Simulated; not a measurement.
The system is EuGa4, space group I4/mmm.

The structure is tetragonal, space group I4/mmm (No. 139). The conventional cell has a = 4.420 Å, b = 4.420 Å, c = 10.720 Å, α = 90.00°, β = 90.00°, γ = 90.00°. Eu has 16 Ga at 3.38 to 3.47 Å nearest. Ga has 8 Ga at 2.61 to 3.13 Å and 4 Eu at 3.47 Å nearest. Nearest to Ga lie 5 Ga at 2.57 to 2.61 Å and 4 Eu at 3.38 Å. Farther neighbours are not listed.

```xyz
10
Lattice="-4.4200 4.4200 10.7200 0.0000 0.0000 10.7200 0.0000 4.4200 0.0000" Properties=species:S:1:pos:R:3 pbc="T T T"
Eu    0.0000    0.0000    0.0000
Eu   -2.2100    2.2100    5.3600
Ga    0.0000    2.2100    2.6800
Ga   -2.2100    4.4200    8.0400
Ga   -2.2100    4.4200   13.4000
Ga    0.0000    2.2100    8.0400
Ga    0.0000    0.0000    4.0736
Ga   -2.2100    2.2100    9.4336
Ga    0.0000    0.0000    6.6464
Ga   -2.2100    2.2100   12.0064
```

Level of theory: PBE with U = 6 eV on Eu f; plane-wave spin-polarised DFT, collinear, PAW, self-consistent single point; PAW set soft_1. Run with cutoff 420 eV, 5×10×10 k-mesh, Fermi-Dirac occupations, smearing width 0.05 eV, search for lower states off, initial order antiferro q=(1/2,1/2,1/2) +-, supercell matrix ([2, 0, 0], [1, 1, 0], [1, 0, 1]), start orbitals atoms, PAW set soft 1, starting moments 7 -7 0 0 0 0 0 0 0 0 μB. Functional: PBE with U = 6 eV on Eu f. The cell is a database entry; whether it is the phase that this substance takes at low temperature was not checked, so the results belong to this structure alone. The program's own search for lower states was off in the run that this rests on. The 4f shell is half filled, so it carries no orbital moment to first order.

The database entry behind the starting cell differs from later determinations by our own check (about 0.5 % long), so it need not match the best structure at ambient conditions.

Give the site moment at this level of theory.

By Hund's rule a half-filled 4f shell holds seven parallel spins, so Eu carries about 7 μB. Opposed moments of equal size cancel, so the cell has no net moment. Symmetry leaves 3 kinds of site among the 10 atoms, and equivalent atoms carry values of equal size. Of the site moment by atom, the largest in size is 6.96 μB, on Eu1.

Site moment by atom:

```csv
atom,site moment (μB)
Eu1,6.96
Eu2,-6.96
Ga3,0.00
Ga4,0.00
Ga5,0.00
Ga6,0.00
Ga7,0.00
Ga8,0.00
Ga9,0.00
Ga10,0.00
```

Measured cost: 23 s on 4 threads of AMD EPYC 9R14 (Zen 4), shared host (SCF, PBE+U, spin-polarised, EuGa4, 10 atoms, k-mesh 5×10×10, cutoff 420 eV).

[Logs and program files are shortened in this print: banners, set-up blocks, solver, clock and traceback lines can be left out without a mark of their own.]

[Logs are printed without paths, hosts, clocks, repeated set-up lines and the standing remarks that a program may print on its own settings, such as how far it seeks lower states.]

[Hosts, paths, dates, database ids (printed as entryN), source tags and the programs' standing remarks are cut or masked in the printed files.]

[Where a cell is said to come from a database of computed structures, the database is the Materials Project.]
